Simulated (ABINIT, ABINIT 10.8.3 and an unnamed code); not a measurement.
## Do two plane-wave codes agree on KRb2InF6 (Fm-3m)?

Aim: repeat a many-body step on KRb2InF6 (Fm-3m) in a second program.

Program: ABINIT 10.8.3 and the unnamed code. Level of theory: LDA and many-body steps on it, plane waves. Results are calculated unless marked as measured.

## Step 1: The structure

Symmetry: Fm-3m, No. 225, cubic system. The conventional cell has a = 9.091 Å, b = 9.091 Å, c = 9.091 Å, α = 90.00°, β = 90.00°, γ = 90.00°. Nearest to K lie 6 F at 2.47 Å. Nearest to Rb lie 12 F at 3.22 Å. Nearest to In lie 6 F at 2.07 Å. Nearest to F lie 1 In at 2.07 Å and 1 K at 2.47 Å and 4 Rb at 3.22 Å. Farther neighbours and most contacts between anions are not listed.

As a file:

```cif
data_structure
_symmetry_space_group_name_H-M 'P 1'
_symmetry_Int_Tables_number 1
_cell_length_a 6.4283
_cell_length_b 6.4283
_cell_length_c 6.4283
_cell_angle_alpha 60.000
_cell_angle_beta 60.000
_cell_angle_gamma 60.000
_cell_volume 187.84
loop_
_atom_site_label
_atom_site_type_symbol
_atom_site_fract_x
_atom_site_fract_y
_atom_site_fract_z
_atom_site_occupancy
K1 K 0.50000 0.50000 0.50000 1
Rb2 Rb 0.25000 0.25000 0.25000 1
Rb3 Rb 0.75000 0.75000 0.75000 1
In4 In 0.00000 0.00000 0.00000 1
F5 F 0.22800 0.22800 0.77200 1
F6 F 0.77200 0.77200 0.22800 1
F7 F 0.77200 0.22800 0.22800 1
F8 F 0.22800 0.77200 0.77200 1
F9 F 0.22800 0.77200 0.22800 1
F10 F 0.77200 0.22800 0.77200 1
```

The cell and positions come from the Crystallography Open Database and are kept as given unless a step says otherwise.

## Step 2: Empty states on the mesh, 2×2×2 mesh, 472 bands

This step: ABINIT 10.8.3; DFT, LDA, plane waves, norm-conserving pseudopotentials.

The sums over transitions need many empty states on a uniform mesh; this step solves for them.

Input file run.abi:

```
acell 3*1.0 Angstrom
rprim 
  -0.000000000000 4.545515000000 4.545515000000
  4.545515000000 -0.000000000000 4.545515000000
  4.545515000000 4.545515000000 -0.000000000000
ntypat 4
znucl 19 37 49 9
natom 10
typat 1 2 2 3 4 4 4 4 4 4
xred 
  0.500000000000 0.500000000000 0.500000000000
  0.250000000000 0.250000000000 0.250000000000
  0.750000000000 0.750000000000 0.750000000000
  0.000000000000 -0.000000000000 -0.000000000000
  0.228000000000 0.228000000000 0.772000000000
  0.772000000000 0.772000000000 0.228000000000
  0.772000000000 0.228000000000 0.228000000000
  0.228000000000 0.772000000000 0.772000000000
  0.228000000000 0.772000000000 0.228000000000
  0.772000000000 0.228000000000 0.772000000000
pp_dirpath "pseudos"
pseudos "K.upf, Rb.upf, In.upf, F.upf"
ecut 36
ngkpt 2 2 2
nshiftk 1
shiftk 0 0 0
kptopt 1
chksymbreak 0
iscf -2
irdden 1
istwfk *1
nband 472
nbdbuf 42
tolwfr 1e-09
nstep 60
prtvol 0
indata_prefix "in"
outdata_prefix "out"
tmpdata_prefix "tmp"
```

On the command line:

```
$ OMP_NUM_THREADS=2 mpirun -n 3 abinit run.abi > log
```

Numbers of over 12 decimals in the logs are rounded to 6 here.

Output:

```text
.Version 10.8.3 of ABINIT. v10.8.2 released Aug 2026.

 Symmetries : space group Fm -3 m (#225); Bravais cF (face-center cubic)
[... echo of the input left out ...]
== DATASET  1 ==================================================================
-   mpi_nproc: 3, omp_nthreads: 2 (-1 if OMP is not activated)

--- !DatasetInfo
iteration_state: {dtset: 1, }
dimensions: {natom: 10, nkpt: 3, mband: 472, nsppol: 1, nspinor: 1, nspden: 1, mpw: 13107, }
cutoff_energies: {ecut:  36.0, pawecutdg:  -1.0, }
[...]
3.46560    3.46562    3.46568    3.47604    3.47622    3.49701    3.49716    3.49746
   3.50732    3.50945    3.51467    3.51925    3.52262    3.53140    3.53614    3.53994
 prteigrs : prtvol=0 or 1, do not print more k-points.

== END DATASET(S) ==============================================================
================================================================================

 -outvars: echo values of variables after computation  --------
            nband         472
             nkpt           3
          spgroup         225
 [... the other variables as echoed above ...]

 Calculation completed.
```

Run time: 7.5 min. Hardware: 3 MPI ranks of Intel Xeon 6975P-C (Granite Rapids), shared host; peak memory 0.81 GiB.

Numbers from this step:

```yaml
gap: 5.266 eV
k_of_the_valence_top: 0.5, 0, 0
k_of_the_conduction_bottom: 0, 0, 0
least_direct_gap: 5.358 eV
k_points_computed: 3
lowest_point_of_the_top_converged_band_above_the_valence_top: 90.6147 eV
```

On this mesh the gap is 5.266 eV.

The density comes from a self-consistent run that is not shown.

## Step 3: Screening, 2×2×2 mesh, 202 bands, screening to 141.5 eV

The RPA dielectric matrix is built and inverted for each q.

This step: RPA screening on LDA, plane waves, norm-conserving pseudopotentials.

Changes to run.abi since step 2:

```diff
@@ -28,10 +28,11 @@
 chksymbreak 0
-iscf -2
-irdden 1
 istwfk *1
-nband 472
-nbdbuf 42
-tolwfr 1e-09
-nstep 60
-prtvol 0
+occopt 1
+irdwfk 1
+optdriver 3
+nband 202
+ecuteps 5.2
+inclvkb 2
+awtr 1
+symchi 1
 indata_prefix "in"
```

On the command line:

```
$ OMP_NUM_THREADS=1 mpirun -n 8 abinit run.abi > log
```

Output:

```text
.Version 10.8.3 of ABINIT. v10.8.2 released Aug 2026.

 Symmetries : space group Fm -3 m (#225); Bravais cF (face-center cubic)
[... echo of the input left out ...]
== DATASET  1 ==================================================================
-   mpi_nproc: 8, omp_nthreads: 1 (-1 if OMP is not activated)

--- !DatasetInfo
iteration_state: {dtset: 1, }
dimensions: {natom: 10, nkpt: 3, mband: 202, nsppol: 1, nspinor: 1, nspden: 1, mpw: 13107, }
cutoff_energies: {ecut:  36.0, pawecutdg:  -1.0, }
electrons: {nelect:   9.00000000E+01, charge:   0.00000000E+00, occopt:   1.00000000E+00, tsmear:   1.00000000E-02, }

 SCREENING: Calculation of the susceptibility and dielectric matrices

 Based on a program developped by R.W. Godby, V. Olevano, G. Onida, and L. Reining.
 Incorporated in ABINIT by V. Olevano, G.-M. Rignanese, and M. Torrent.
.Using double precision arithmetic ; gwpc =  8

[... cell and pseudopotentials left out ...]
--------------------------------------------------------------------------------

 ==== K-mesh for the wavefunctions ====
 Number of points in the irreducible wedge :     3
[... list of points left out ...]
 Together with 48 symmetry operations and time-reversal symmetry
 yields     8 points in the full Brillouin Zone.

 ==== Q-mesh for the screening function ====
 Number of points in the irreducible wedge :     3
[... list of points left out ...]
 Together with 48 symmetry operations and time-reversal symmetry
 yields     8 points in the full Brillouin Zone.

 setmesh: FFT mesh size selected  =    45x   45x   45
          total number of points  =        91125

 vcoul_init : cutoff-mode = AUXILIARY_FUNCTION
 q-points for optical limit:   1
     1)      0.000010    0.000020    0.000030

- screening: taking advantage of time-reversal symmetry
- Maximum band index for partially occupied states nbvw = 45
- Remaining bands to be divided among processors   nbcw = 157
- Number of bands treated by each node ~19

 Number of electrons calculated from density =   90.0000; Expected =   90.0000
 average of density, n =  0.071001
 r_s =    1.4981
 omega_plasma =   25.7033 [eV]

 calculating chi0 at frequencies [eV] :
  1    0.000000E+00    0.000000E+00
  2    0.000000E+00    2.570330E+01

--------------------------------------------------------------------------------
  q-point number  1        q = ( 0.000000, 0.000000, 0.000000) [r.l.u.]
--------------------------------------------------------------------------------
[... chi0 elements left out ...]
 For q-point:  0.000010 0.000020 0.000030
  dielectric constant =   2.0731
  dielectric constant without local fields =   2.2823

  Average fulfillment of the sum rule on Im[epsilon] for q-point    1 :     46.38  [%]
[... wings left out ...]
  q-point number  2        q = ( 0.500000, 0.000000, 0.000000) [r.l.u.]
--------------------------------------------------------------------------------
[... chi0 elements left out ...]
  Average fulfillment of the sum rule on Im[epsilon] for q-point    2 :     50.97  [%]

 [... 1 further q-points ...]
```

It took 71 s on 8 MPI ranks; peak memory 4.7 GiB; 9.4 min of CPU time.

Numbers from this step:

| Item | Value |
| --- | --- |
| ε∞ with local fields, on this mesh, along the program's q direction | 2.073 |
| the same without local fields | 2.282 |
| plasma frequency | 25.70 eV |
| plane waves in the screening matrix | 725 |

Local fields lower ε∞ by 9 %. On a Γ-centred mesh this coarse the value itself is usually too large, while a short band sum pulls it down.

## Step 4: ABINIT, norm-conserving, Godby-Needs plasmon pole

The self-energy is evaluated for the states that the input lists, and the levels follow from it, in one-shot runs by the linearised quasiparticle equation.

This step: G0W0 on LDA, plane waves, norm-conserving pseudopotentials.

Changes to run.abi since step 3:

```diff
@@ -31,8 +31,17 @@
 irdwfk 1
-optdriver 3
+optdriver 4
 nband 202
+gwcalctyp 0
+ecutsigx 36
+symsigma 1
+nkptgw 2
+kptgw 
+  0.5000000000 0.0000000000 0.0000000000
+  0.0000000000 0.0000000000 0.0000000000
+bdgw 
+  44 47
+  43 48
 ecuteps 5.2
-inclvkb 2
-awtr 1
-symchi 1
+irdscr 1
+ppmodel 1
 indata_prefix "in"
```

Output:

```text
.Version 10.8.3 of ABINIT. v10.8.2 released Aug 2026.

 Symmetries : space group Fm -3 m (#225); Bravais cF (face-center cubic)
[... echo of the input left out ...]
== DATASET  1 ==================================================================
-   mpi_nproc: 8, omp_nthreads: 1 (-1 if OMP is not activated)

--- !DatasetInfo
iteration_state: {dtset: 1, }
dimensions: {natom: 10, nkpt: 3, mband: 202, nsppol: 1, nspinor: 1, nspden: 1, mpw: 13107, }
cutoff_energies: {ecut:  36.0, pawecutdg:  -1.0, }
electrons: {nelect:   9.00000000E+01, charge:   0.00000000E+00, occopt:   1.00000000E+00, tsmear:   1.00000000E-02, }

 SIGMA: Calculation of the GW corrections

 Based on a program developped by R.W. Godby, V. Olevano, G. Onida, and L. Reining.
 Incorporated in ABINIT by V. Olevano, G.-M. Rignanese, and M. Torrent.
.Using double precision arithmetic ; gwpc =  8

[... cell and pseudopotentials left out ...]
--------------------------------------------------------------------------------

 ==== K-mesh for the wavefunctions ====
 Number of points in the irreducible wedge :     3
[... list of points left out ...]
 Together with 48 symmetry operations and time-reversal symmetry
 yields     8 points in the full Brillouin Zone.

 ==== Q-mesh for screening function ====
 Number of points in the irreducible wedge :     3
[... list of points left out ...]
 Together with 48 symmetry operations and time-reversal symmetry
 yields     8 points in the full Brillouin Zone.

 vcoul_init : cutoff-mode = AUXILIARY_FUNCTION
 q-points for optical limit:   1
     1)      0.000010    0.000020    0.000030
 setmesh: FFT mesh size selected  =    72x   72x   72
          total number of points  =       373248

 Number of electrons calculated from density =   90.0000; Expected =   90.0000
 average of density, n =  0.071001
 r_s =    1.4981
 omega_plasma =   25.7033 [eV]

 === KS Band Gaps ===
  >>>> For spin  1
   Minimum direct gap =   5.3583 [eV], located at k-point      :   0.0000  0.0000  0.0000
   Fundamental gap    =   5.2661 [eV], Top of valence bands at :   0.5000  0.0000  0.0000
                                       Bottom of conduction at :   0.0000  0.0000  0.0000
 SIGMA fundamental parameters:
 PLASMON POLE MODEL  1
 number of plane-waves for SigmaX                13107
 number of plane-waves for SigmaC and W            725
 number of plane-waves for wavefunctions         13107
 number of bands                                   202
 number of independent spin polarizations            1
 number of spinorial components                      1
 number of k-points in IBZ                           3
 number of q-points in IBZ                           3
 number of symmetry operations                      48
 number of k-points in BZ                            8
 number of q-points in BZ                            8
 number of frequencies for dSigma/dE                 9
 frequency step for dSigma/dE [eV]                0.25
 number of omega for Sigma on real axis              0
 max omega for Sigma on real axis  [eV]           0.00
 zcut for avoiding poles [eV]                     0.10

 EPSILON^-1 parameters (SCR file):
 dimension of the eps^-1 matrix on file            725
 dimension of the eps^-1 matrix used               725
 number of plane-waves for wavefunctions         13107
 number of bands                                   202
 number of q-points in IBZ                           3
 number of frequencies                               2
 number of real frequencies                          1
 number of imag frequencies                          1

 matrix elements of self-energy operator (all in [eV])

 Perturbative Calculation

--- !SelfEnergy_ee
iteration_state: {dtset: 1, }
kpoint     : [   0.500,    0.000,    0.000, ]
spin       : 1
KS_gap     :    6.662
QP_gap     :   10.776
Delta_QP_KS:    4.114
data: !SigmaeeData |
     Band     E0 <VxcDFT>   SigX SigC(E0)      Z dSigC/dE  Sig(E)    E-E0       E
       44  -1.439 -23.263 -30.029   4.898   0.811  -0.233 -24.778  -1.515  -2.955
       45  -1.439 -23.263 -30.029   4.898   0.811  -0.233 -24.778  -1.515  -2.955
       46   5.222 -15.623 -10.574  -2.058   0.869  -0.151 -13.024   2.599   7.821
       47   6.491 -10.257  -5.455  -2.461   0.889  -0.125  -8.176   2.081   8.572

--- !SelfEnergy_ee
iteration_state: {dtset: 1, }
kpoint     : [   0.000,    0.000,    0.000, ]
spin       : 1
KS_gap     :    5.358
QP_gap     :    9.229
Delta_QP_KS:    3.870
data: !SigmaeeData |
     Band     E0 <VxcDFT>   SigX SigC(E0)      Z dSigC/dE  Sig(E)    E-E0       E
       43  -1.531 -22.100 -29.597   5.353   0.802  -0.248 -23.818  -1.718  -3.250
       44  -1.531 -22.100 -29.597   5.353   0.802  -0.248 -23.818  -1.718  -3.250
       45  -1.531 -22.100 -29.597   5.353   0.802  -0.248 -23.818  -1.718  -3.250
       46   3.827 -11.717  -6.952  -2.336   0.886  -0.129  -9.564   2.152   5.979
       47   7.409  -8.254  -3.378  -2.505   0.901  -0.110  -6.117   2.137   9.546
       48   7.409  -8.254  -3.378  -2.505   0.901  -0.110  -6.117   2.137   9.546

== END DATASET(S) ==============================================================
================================================================================

 -outvars: echo values of variables after computation  --------
           etotal      0.0000000000E+00
            nband         202
             nkpt           3
          spgroup         225
 [... the other variables as echoed above ...]

 Calculation completed.
```

The job ended after 32 s (8 MPI ranks; peak memory 3.6 GiB).

Numbers from this step:

```yaml
g0w0_gap_on_the_points_computed: 8.934 eV
starting_gap_on_the_mesh: 5.266 eV
k_of_the_valence_top: 0.5, 0, 0
k_of_the_conduction_bottom: 0, 0, 0
z_at_the_valence_top: 0.811
z_at_the_conduction_bottom: 0.886
least_direct_g0w0_gap_on_the_computed_points: 9.229 eV
```

The gap on the mesh goes from 5.27 eV to 8.93 eV, a correction of +3.67 eV.

## Step 5: Screening, 2×2×2 mesh, 202 bands, screening to 141.5 eV

This step: RPA screening on LDA, plane waves, norm-conserving pseudopotentials.

Changes to run.abi since step 4:

```diff
@@ -31,17 +31,14 @@
 irdwfk 1
-optdriver 4
+optdriver 3
 nband 202
-gwcalctyp 0
-ecutsigx 36
-symsigma 1
-nkptgw 2
-kptgw 
-  0.5000000000 0.0000000000 0.0000000000
-  0.0000000000 0.0000000000 0.0000000000
-bdgw 
-  44 47
-  43 48
 ecuteps 5.2
-irdscr 1
-ppmodel 1
+inclvkb 2
+awtr 1
+symchi 1
+gwcalctyp 2
+nfreqre 16
+freqremax 40 eV
+nfreqim 8
+spmeth 1
+nomegasf 120
 indata_prefix "in"
```

Output:

```text
.Version 10.8.3 of ABINIT. v10.8.2 released Aug 2026.

 Symmetries : space group Fm -3 m (#225); Bravais cF (face-center cubic)
[... echo of the input left out ...]
== DATASET  1 ==================================================================
-   mpi_nproc: 8, omp_nthreads: 1 (-1 if OMP is not activated)

--- !DatasetInfo
iteration_state: {dtset: 1, }
dimensions: {natom: 10, nkpt: 3, mband: 202, nsppol: 1, nspinor: 1, nspden: 1, mpw: 13107, }
cutoff_energies: {ecut:  36.0, pawecutdg:  -1.0, }
electrons: {nelect:   9.00000000E+01, charge:   0.00000000E+00, occopt:   1.00000000E+00, tsmear:   1.00000000E-02, }

 SCREENING: Calculation of the susceptibility and dielectric matrices

 Based on a program developped by R.W. Godby, V. Olevano, G. Onida, and L. Reining.
 Incorporated in ABINIT by V. Olevano, G.-M. Rignanese, and M. Torrent.
.Using double precision arithmetic ; gwpc =  8

[... cell and pseudopotentials left out ...]
--------------------------------------------------------------------------------

 ==== K-mesh for the wavefunctions ====
 Number of points in the irreducible wedge :     3
[... list of points left out ...]
 Together with 48 symmetry operations and time-reversal symmetry
 yields     8 points in the full Brillouin Zone.

 ==== Q-mesh for the screening function ====
 Number of points in the irreducible wedge :     3
[... list of points left out ...]
 Together with 48 symmetry operations and time-reversal symmetry
 yields     8 points in the full Brillouin Zone.

 setmesh: FFT mesh size selected  =    45x   45x   45
          total number of points  =        91125

 vcoul_init : cutoff-mode = AUXILIARY_FUNCTION
 q-points for optical limit:   1
     1)      0.000010    0.000020    0.000030

- screening: taking advantage of time-reversal symmetry
- Maximum band index for partially occupied states nbvw = 45
- Remaining bands to be divided among processors   nbcw = 157
- Number of bands treated by each node ~19

 Number of electrons calculated from density =   90.0000; Expected =   90.0000
 average of density, n =  0.071001
 r_s =    1.4981
 omega_plasma =   25.7033 [eV]

 calculating chi0 at frequencies [eV] :
  1    0.000000E+00    0.000000E+00
  2    2.666667E+00    0.000000E+00
  3    5.333333E+00    0.000000E+00
[...]
23    0.000000E+00    6.546184E+01
 24    0.000000E+00    9.217098E+01

--------------------------------------------------------------------------------
  q-point number  1        q = ( 0.000000, 0.000000, 0.000000) [r.l.u.]
--------------------------------------------------------------------------------
[... chi0 elements left out ...]
  [... further frequencies ...]

 No. of calculated frequencies >  15, stop printing
 For q-point:  0.000010 0.000020 0.000030
  dielectric constant =   2.0778
  dielectric constant without local fields =   2.2881

  Average fulfillment of the sum rule on Im[epsilon] for q-point    1 :     46.39  [%]
[... wings left out ...]
  q-point number  2        q = ( 0.500000, 0.000000, 0.000000) [r.l.u.]
--------------------------------------------------------------------------------
[... chi0 elements left out ...]
  [... further frequencies ...]

 No. of calculated frequencies >  15, stop printing
  Average fulfillment of the sum rule on Im[epsilon] for q-point    2 :     50.97  [%]

 [... 1 further q-points ...]
```

The job ended after 2.3 min (8 MPI ranks; peak memory 12 GiB; 18 min of CPU time).

Numbers from this step:

```
ε∞ with local fields, on this mesh, along the program's q direction : 2.078
the same without local fields                                       : 2.288
plasma frequency                                                    : 25.70 eV
plane waves in the screening matrix                                 : 725
```

(Continued in part 2 of 3.)

[Paths, hosts, dates, memory and timing lines, banners, echoed tables and standing remarks are left out of the program output.]

[Logs are printed without paths, hosts, clocks, repeated set-up lines and the standing remarks that a program may print on its own settings, such as how far it seeks lower states.]

[Runs of the session that timed out or met a known fault of the program may be left out.]

[Hosts, paths, dates, database ids (printed as entryN), source tags and the programs' standing remarks are cut or masked in the printed files.]

[G0W0 gaps are taken among the corrected bands and points alone; a level outside them can change the order at an edge.]

[Where the unnamed code stands beside ABINIT at settings called matched, ABINIT's density can come from a denser mesh and the files from another edition; pairs whose starting gaps differed by over 0.03 eV were left out, so agreement reads better than it is.]
